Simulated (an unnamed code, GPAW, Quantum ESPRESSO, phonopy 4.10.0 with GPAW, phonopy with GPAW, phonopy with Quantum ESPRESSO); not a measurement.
# PbS (Galena): converging finite-displacement phonons, part 3 of 3

Which setting is enough for the force constants of PbS (Galena)?

Quantum ESPRESSO 7.5; DFT LDA, plane waves, GBRV ultrasoft pseudopotentials (first level; the others are named where they enter).

So far, highest optical zone-centre mode (no LO-TO term) (cm⁻¹): step 5 (from forces to phonons, Quantum ESPRESSO LDA (own cell)) 78.6; step 10 (from forces to phonons, shift 0.001 Å, LDA, phonopy 4.10.0 with GPAW) 73.9; step 13 (force constants by phonopy, shift 0.005 Å, LDA, phonopy 4.10.0 with GPAW) 74.0; step 16 (force constants by phonopy, shift 0.05 Å, LDA, phonopy 4.10.0 with GPAW) 76.3; step 19 (force constants by phonopy, shift 0.1 Å, LDA, phonopy 4.10.0 with GPAW) 82.4.

The database entry behind the starting cell differs from later determinations by our own check (about 0.1 % short), so it need not match the best structure at ambient conditions.

### Step 21. Forces on displaced atoms, shift 0.2 Å

Level of this step: DFT LDA, scalar-relativistic, plane waves, GPAW PAW setups (GPAW).

forces.py

```python
import os
import numpy as np
from ase.io import read, write
from gpaw import GPAW, PW, FermiDirac
from glob import glob
from ase.parallel import parprint, world

def calculator(label):
    return GPAW(mode=PW(500), xc='LDA', kpts={'size': (10, 10, 10), 'gamma': True}, occupations=FermiDirac(0.1),
                convergence={'forces': 1e-4, 'density': 1e-7}, maxiter=200, txt=label + '.txt')

forces = []
for name in sorted(glob('POSCAR-*')):
    atoms = read(name, format='vasp')
    atoms.calc = calculator(name.replace('POSCAR', 'disp'))
    forces.append(atoms.get_forces())
    parprint(name, 'energy', round(atoms.get_potential_energy(), 6), 'eV  largest force', round(float(abs(forces[-1]).max()), 5), 'eV/A', flush=True)
if world.rank == 0:
    np.save('forces.npy', np.array(forces))
```

POSCAR

```
Pb S 
 1.0000000000000000
    -2.9202496000000013    0.0000000000000000    2.9202496000000013
     0.0000000000000000    2.9202496000000004    2.9202496000000004
    -2.9202496000000013    2.9202496000000009    0.0000000000000000
 Pb  S  
   1   1
Direct
 -0.0000000000000000  0.0000000000000000 -0.0000000000000000
  0.5000000000000000  0.5000000000000001  0.5000000000000000
```

displace.py

```python
import phonopy
from phonopy.interface.calculator import read_crystal_structure, write_supercells_with_displacements

cell, info = read_crystal_structure('POSCAR', interface_mode='vasp')
ph = phonopy.Phonopy(cell, supercell_matrix=[1, 1, 1], primitive_matrix='P')
ph.generate_displacements(distance=0.2)
write_supercells_with_displacements('vasp', ph.supercell, ph.supercells_with_displacements)
ph.save('phonopy_disp.yaml')
print(len(ph.supercells_with_displacements), 'displaced supercells of', len(ph.supercell), 'atoms')
```

Run with:

```console
python displace.py
mpirun -n 4 gpaw python forces.py
```

Log:

```text
POSCAR-001 energy -10.233271 eV  largest force 0.14539 eV/A
POSCAR-002 energy -10.233271 eV  largest force 0.14539 eV/A
```

The largest force component is 0.15 eV/Å.

### Step 22. Force constants by phonopy, shift 0.2 Å

phonons.py

```python
import numpy as np
import phonopy

ph = phonopy.load('phonopy_disp.yaml', produce_fc=False, is_nac=False)
f = np.load('forces.npy')
ph.forces = f - f.mean(axis=1, keepdims=True)
ph.produce_force_constants()
ph.symmetrize_force_constants()
ph.run_qpoints([[0, 0, 0]])
print('THz', np.round(ph.qpoints.frequencies[0], 3))
ph.set_irreps([0, 0, 0], degeneracy_tolerance=0.05)
ph.show_irreps()
```

Run with:

```console
python phonons.py
```

Log:

```text
THz [-0.     0.     0.     3.008  3.008  3.008]

-------------------------------
  Irreducible representations
-------------------------------
q-point: [0. 0. 0.]
Point group: m-3m
Point group at q-point: m-3m

Original rotation matrices:

     1         2         3         4         5         6
 --------  --------  --------  --------  --------  --------
  1  0  0  -1  0  0   1  1  1  -1 -1 -1   0  1  0   0 -1  0
  0  1  0   0 -1  0   0  0 -1   0  0  1   1  0  0  -1  0  0
  0  0  1   0  0 -1  -1  0  0   1  0  0  -1 -1 -1   1  1  1

     7         8         9        10        11        12
 --------  --------  --------  --------  --------  --------
[...]
13        14        15        16        17        18
 --------  --------  --------  --------  --------  --------
[...]
37        38        39        40        41        42
[...]
43        44        45        46        47        48
[...]
Transformation matrix:

-0.500  0.000 -0.500
 0.000  0.500  0.500
 0.500  0.500  0.000

[...]
C4        S4       C4^2       sgh       C2        sgd
[...]
C4^2       sgh       C2        sgd       C3        S6
[...]
C2        sgd       C3        S6        C4        S4
[...]
C3        S6        C2        sgd       C3        S6
[...]
C4        S4        C3        S6        C4        S4
[...]
C3        S6        C2        sgd       C3        S6
 --------  --------  --------  --------  --------  --------
[...]
C2        sgd       C3        S6        C4        S4
 --------  --------  --------  --------  --------  --------
[...]
0  0 -1   0  0  1   0  0 -1   0  0  1   0  0 -1   0  0  1
  0 -1  0   0  1  0  -1  0  0   1  0  0   0  1  0   0 -1  0

Character table:

  1 (  -0.000): T1u
    ( 3,   0.0) ( 3, 180.0) ( 1,   0.0) ( 1, 180.0) ( 1, 180.0) ( 1,   0.0)
    ( 1,   0.0) ( 1, 180.0) ( 1, 180.0) ( 1,   0.0) ( 1, 180.0) ( 1,   0.0)
    ( 1, 180.0) ( 1,   0.0) ( 1, 180.0) ( 1,   0.0) ( 0,   0.0) ( 0,   0.0)
[...]
4 (   3.008): T1u
[...]
( 0,   0.0) ( 0,   0.0) ( 1, 180.0) ( 1,   0.0) ( 0,   0.0) ( 0,   0.0)
    ( 1, 180.0) ( 1,   0.0) ( 0,   0.0) ( 0,   0.0) ( 1,   0.0) ( 1, 180.0)
```

The highest optical mode goes from 79 cm⁻¹ in the first run to 100 cm⁻¹ in the same cell.

### Step 23. Side by side: Quantum ESPRESSO LDA GBRV ultrasoft 40 (own cell) and GPAW LDA 500, shift 0.2 A

Numbers from this step:

- root-mean-square difference: 21.73 cm⁻¹
- largest difference: 21.73 cm⁻¹

Optical modes, paired by symmetry label. Frequencies side by side, by row:

| q (reciprocal lattice) | mode | Quantum ESPRESSO LDA GBRV ultrasoft 40 (own cell) (cm⁻¹) | GPAW LDA 500, shift 0.2 A (cm⁻¹) |
| --- | --- | --- | --- |
| 0 0 0 | 4 | 78.61 | 100.3 |
| 0 0 0 | 5 | 78.61 | 100.3 |
| 0 0 0 | 6 | 78.61 | 100.3 |

The largest difference on the solved modes is 21.7 cm⁻¹, 28 % of the first level's highest frequency, on a mode that goes from 79 to 100 cm⁻¹.

### Step 24. All levels side by side

Results are set side by side.

Optical modes at the zone centre, no LO-TO term. Levels:

| level | volume (Å³/atom) | highest (cm⁻¹) | median (cm⁻¹) | lowest optical (cm⁻¹) | imaginary modes |
| --- | --- | --- | --- | --- | --- |
| Quantum ESPRESSO LDA GBRV ultrasoft 40 (own cell) | 24.9 | 78.6 | 78.6 | 78.6 | 0 |
| GPAW LDA 500, shift 0.02 A | 24.9 | 74.3 | 74.3 | 74.3 | 0 |
| GPAW LDA 500, shift 0.001 A | 24.9 | 73.9 | 73.9 | 73.9 | 0 |
| GPAW LDA 500, shift 0.005 A | 24.9 | 74 | 74 | 74 | 0 |
| GPAW LDA 500, shift 0.05 A | 24.9 | 76.3 | 76.3 | 76.3 | 0 |
| GPAW LDA 500, shift 0.1 A | 24.9 | 82.4 | 82.4 | 82.4 | 0 |
| GPAW LDA 500, shift 0.2 A | 24.9 | 100.3 | 100.3 | 100.3 | 0 |

The highest mode spans 73.9 to 100.3 cm⁻¹ over the rows.

### Step 25. Outcome

```yaml
space_group_after_relaxation: Fm-3m
highest_and_lowest_optical_mode_quantum_espresso_lda_gbrv_ultrasoft_40_own_cell: 79 and 79 cm⁻¹
highest_and_lowest_optical_mode_gpaw_lda_500_shift_0p02_a: 74 and 74 cm⁻¹
highest_and_lowest_optical_mode_gpaw_lda_500_shift_0p001_a: 74 and 74 cm⁻¹
highest_and_lowest_optical_mode_gpaw_lda_500_shift_0p005_a: 74 and 74 cm⁻¹
highest_and_lowest_optical_mode_gpaw_lda_500_shift_0p05_a: 76 and 76 cm⁻¹
highest_and_lowest_optical_mode_gpaw_lda_500_shift_0p1_a: 82 and 82 cm⁻¹
highest_and_lowest_optical_mode_gpaw_lda_500_shift_0p2_a: 100 and 100 cm⁻¹
highest_optical_zone_centre_mode_no_lo_to_term_first_level: 78.6 cm⁻¹
```

Beside shift 0.02 A, shift 0.001 A and shift 0.005 A hold all modes within the tolerance of 1 cm⁻¹, while shift 0.2 A moves one by 26.0 cm⁻¹. Against the plane-wave reference shift 0.02 A misses by 5.5 % of its highest frequency (root mean square), an offset that the series doesn't resolve (program, basis, potentials); shift 0.05 A comes nearer, at 3.0 %. With Quantum ESPRESSO LDA the optical modes of PbS (Galena) at the zone centre lie at 79 cm⁻¹, so it is stable at Γ. Without the LO-TO term the highest polar mode is the transverse one. No row of the table has an imaginary mode at the zone centre; other wavevectors were not solved. All members share one cell. Only the limit of small shifts gives harmonic frequencies; anharmonic terms grow as the square of the shift, soonest in soft modes. Linewidths and thermal expansion are left out. Spin-orbit coupling is left out, which can matter for the heavy elements here. The unnamed code's run uses PAW files made for PBE under another functional. The electrons are smeared by 0.1 eV in the forces, which acts like an electron temperature; in a metal or semimetal, modes can move by several per cent with it and with the k mesh.

[Host names and launcher messages were left out of these logs when they were recorded.]

[Logs are printed without paths, hosts, clocks, repeated set-up lines and the standing remarks that a program may print on its own settings, such as how far it seeks lower states.]

[Hosts, paths, dates, database ids (printed as entryN), source tags and the programs' standing remarks are cut or masked in the printed files.]
